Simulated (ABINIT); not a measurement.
# LiBr (Fm-3m): G0W0 in ABINIT against the wavefunction cutoff in GW, part 2 of 2

Aim: move the wavefunction cutoff in GW of a G0W0 run on LiBr (Fm-3m) over a wide range.

ABINIT 10.8.3; PBE and many-body steps on it, plane waves. Known limits of the many-body steps: not at the basis limit; no spin-orbit coupling; coarse k mesh.

So far. Step 2 (Screening, 4×4×4 mesh, 36 bands, screening to 130.6 eV): Local fields lower ε∞ by 16 %. On a Γ-centred mesh this coarse the value itself is usually too large, while a short band sum pulls it down. Step 5 (16.5 Ha): The gap on the mesh goes from 4.94 eV to 6.89 eV, a correction of +1.95 eV.

## 7. 24.8 Ha

This step: G0W0 on PBE, plane waves, norm-conserving pseudopotentials.

Contents of run.abi:

```
acell 3*1.0 Angstrom
rprim 
  0.000000000000 2.750650000000 2.750650000000
  2.750650000000 0.000000000000 2.750650000000
  2.750650000000 2.750650000000 0.000000000000
ntypat 2
znucl 3 35
natom 2
typat 1 2
xred 
  0.000000000000 0.000000000000 0.000000000000
  0.500000000000 0.500000000000 0.500000000000
pp_dirpath "pseudos"
pseudos "Li.upf, Br.upf"
ecut 33
ngkpt 4 4 4
nshiftk 1
shiftk 0 0 0
kptopt 1
chksymbreak 0
istwfk *1
occopt 1
irdwfk 1
optdriver 4
nband 36
gwcalctyp 0
ecutsigx 24.8
symsigma 1
nkptgw 1
kptgw 
  0.0000000000 0.0000000000 0.0000000000
bdgw 
  3 9
ecuteps 4.8
irdscr 1
ppmodel 1
ecutwfn 24.8
indata_prefix "in"
outdata_prefix "out"
tmpdata_prefix "tmp"
```

Started as:

```sh
$ OMP_NUM_THREADS=1 mpirun -n 4 abinit run.abi > log
```

What it wrote:

```text
.Version 10.8.3 of ABINIT. v10.8.2 released Aug 2026.

 Symmetries : space group Fm -3 m (#225); Bravais cF (face-center cubic)
[... echo of the input left out ...]
== DATASET  1 ==================================================================
-   mpi_nproc: 4, omp_nthreads: 1 (-1 if OMP is not activated)

--- !DatasetInfo
iteration_state: {dtset: 1, }
dimensions: {natom: 2, nkpt: 8, mband: 36, nsppol: 1, nspinor: 1, nspden: 1, mpw: 1676, }
cutoff_energies: {ecut:  24.8, pawecutdg:  -1.0, }
[...]
7  11.140  -8.409  -3.721  -3.345   0.833  -0.200  -7.290   1.119  12.259
        8  11.140  -8.409  -3.721  -3.345   0.833  -0.200  -7.290   1.119  12.259
        9  11.140  -8.409  -3.721  -3.345   0.833  -0.200  -7.290   1.119  12.259

== END DATASET(S) ==============================================================
================================================================================

 -outvars: echo values of variables after computation  --------
           etotal      0.0000000000E+00
            nband          36
             nkpt           8
          spgroup         225
 [... the other variables as echoed above ...]

 Calculation completed.
```

The job ended after 2.5 s (4 MPI ranks of Arm Neoverse V1, shared host; peak memory 0.1 GiB).

This step gave:

- G0W0 gap on the points computed: 6.87 eV
- starting gap on the mesh: 4.938 eV
- k of the valence top: 0, 0, 0
- k of the conduction bottom: 0, 0, 0
- least direct G0W0 gap on the computed points: 6.87 eV

Against the run before, the gap moves by −0.021 eV.

## 8. Screening, 4×4×4 mesh, 36 bands, screening to 130.6 eV

This step: RPA screening on PBE, plane waves, norm-conserving pseudopotentials.

Changes to run.abi since step 7:

```diff
@@ -23,16 +23,8 @@
 irdwfk 1
-optdriver 4
+optdriver 3
 nband 36
-gwcalctyp 0
-ecutsigx 24.8
-symsigma 1
-nkptgw 1
-kptgw 
-  0.0000000000 0.0000000000 0.0000000000
-bdgw 
-  3 9
 ecuteps 4.8
-irdscr 1
-ppmodel 1
-ecutwfn 24.8
+inclvkb 2
+awtr 1
+symchi 1
 indata_prefix "in"
```

What it wrote:

```text
.Version 10.8.3 of ABINIT. v10.8.2 released Aug 2026.

 Symmetries : space group Fm -3 m (#225); Bravais cF (face-center cubic)
[... echo of the input left out ...]
== DATASET  1 ==================================================================
-   mpi_nproc: 4, omp_nthreads: 1 (-1 if OMP is not activated)

--- !DatasetInfo
iteration_state: {dtset: 1, }
dimensions: {natom: 2, nkpt: 8, mband: 36, nsppol: 1, nspinor: 1, nspden: 1, mpw: 2637, }
cutoff_energies: {ecut:  33.0, pawecutdg:  -1.0, }
[...]
--------------------------------------------------------------------------------
[... chi0 elements left out ...]
 For q-point:  0.000010 0.000020 0.000030
  dielectric constant =   3.3371
  dielectric constant without local fields =   3.9480

  Average fulfillment of the sum rule on Im[epsilon] for q-point    1 :     62.81  [%]
[... wings left out ...]
  q-point number  2        q = ( 0.250000, 0.000000, 0.000000) [r.l.u.]
--------------------------------------------------------------------------------
[... chi0 elements left out ...]
  Average fulfillment of the sum rule on Im[epsilon] for q-point    2 :     81.45  [%]

 [... 6 further q-points ...]
```

Run time: 3.7 s. Hardware: 4 MPI ranks; peak memory 0.46 GiB; 14 s of CPU time.

Numbers from this step:

- ε∞ with local fields, on this mesh, along the program's q direction: 3.337
- the same without local fields: 3.948
- plasma frequency: 18.20 eV
- plane waves in the screening matrix: 137

## 9. 33 Ha

This step: G0W0 on PBE, plane waves, norm-conserving pseudopotentials.

Changes to run.abi since step 8:

```diff
@@ -23,8 +23,15 @@
 irdwfk 1
-optdriver 3
+optdriver 4
 nband 36
+gwcalctyp 0
+ecutsigx 33
+symsigma 1
+nkptgw 1
+kptgw 
+  0.0000000000 0.0000000000 0.0000000000
+bdgw 
+  3 9
 ecuteps 4.8
-inclvkb 2
-awtr 1
-symchi 1
+irdscr 1
+ppmodel 1
 indata_prefix "in"
```

What it wrote:

```text
.Version 10.8.3 of ABINIT. v10.8.2 released Aug 2026.

 Symmetries : space group Fm -3 m (#225); Bravais cF (face-center cubic)
[... echo of the input left out ...]
== DATASET  1 ==================================================================
-   mpi_nproc: 4, omp_nthreads: 1 (-1 if OMP is not activated)

--- !DatasetInfo
iteration_state: {dtset: 1, }
dimensions: {natom: 2, nkpt: 8, mband: 36, nsppol: 1, nspinor: 1, nspden: 1, mpw: 2637, }
cutoff_energies: {ecut:  33.0, pawecutdg:  -1.0, }
[...]
7  11.140  -8.410  -3.721  -3.345   0.833  -0.200  -7.290   1.120  12.260
        8  11.140  -8.410  -3.721  -3.345   0.833  -0.200  -7.290   1.120  12.260
        9  11.140  -8.410  -3.721  -3.345   0.833  -0.200  -7.290   1.120  12.260

== END DATASET(S) ==============================================================
================================================================================

 -outvars: echo values of variables after computation  --------
           etotal      0.0000000000E+00
            nband          36
             nkpt           8
          spgroup         225
 [... the other variables as echoed above ...]

 Calculation completed.
```

The job ended after 2.5 s (4 MPI ranks; peak memory 0.14 GiB; 9.8 s of CPU time).

This step gave:

- G0W0 gap on the points computed: 6.873 eV
- starting gap on the mesh: 4.938 eV
- k of the valence top: 0, 0, 0
- k of the conduction bottom: 0, 0, 0
- least direct G0W0 gap on the computed points: 6.873 eV

Against the run before, the gap moves by +0.003 eV.

## 10. Side by side

Times are wall times on 4 MPI ranks of Arm Neoverse V1, shared host, good to a factor of about two. A run's time includes the screening step that it read.

```csv
run,mesh,bands,screening cutoff (eV),DFT gap (eV),gap on the mesh (eV),direct (eV),ε∞ used,time
9.9 Ha,4×4×4,36,130.6,4.938,6.930,6.930,3.33,5.2 s
16.5 Ha,4×4×4,36,130.6,4.938,6.891,6.891,3.34,6.4 s
24.8 Ha,4×4×4,36,130.6,4.938,6.870,6.870,3.34,6.5 s
33 Ha,4×4×4,36,130.6,4.938,6.873,6.873,3.34,6.2 s
```

## 11. Outcome

```json
{"9.9 Ha": "6.930 eV", "16.5 Ha": "6.891 eV", "24.8 Ha": "6.870 eV", "33 Ha": "6.873 eV", "known limits": "not at the basis limit; no spin-orbit coupling; coarse k mesh"}
```

What this shows: The setting moved: wavefunction cutoff in GW. From 9.9 Ha to 33 Ha the gap moves by −0.06 eV. It holds to 0.03 eV from 16.5 Ha on. Bands and screening cutoff are coupled, so a series along one setting does not show full convergence. The exchange cutoff follows the wavefunction cutoff here. Bands and cutoff are finite, so the gap is not at the basis limit. The miss can reach some tenths of an eV and take either sign; the mesh is an error of its own. In the G0W0 runs levels were corrected at 1 k point alone, so a gap called «on the mesh» is the least over those, and an edge elsewhere would be missed. The 4×4×4 mesh is coarse for this cell, which bears on the long-range parts of exchange and screening. The many-body steps are scalar-relativistic: spin-orbit coupling is not in them.

[Paths, hosts, dates, memory and timing lines, banners, echoed tables and standing remarks are left out of the program output.]

[Logs are printed without paths, hosts, clocks, repeated set-up lines and the standing remarks that a program may print on its own settings, such as how far it seeks lower states.]

[Runs of the session that timed out or met a known fault of the program may be left out.]

[Hosts, paths, dates, database ids (printed as entryN), source tags and the programs' standing remarks are cut or masked in the printed files.]

[G0W0 gaps are taken among the corrected bands and points alone; a level outside them can change the order at an edge.]

[Where the unnamed code stands beside ABINIT at settings called matched, ABINIT's density can come from a denser mesh and the files from another edition; pairs whose starting gaps differed by over 0.03 eV were left out, so agreement reads better than it is.]
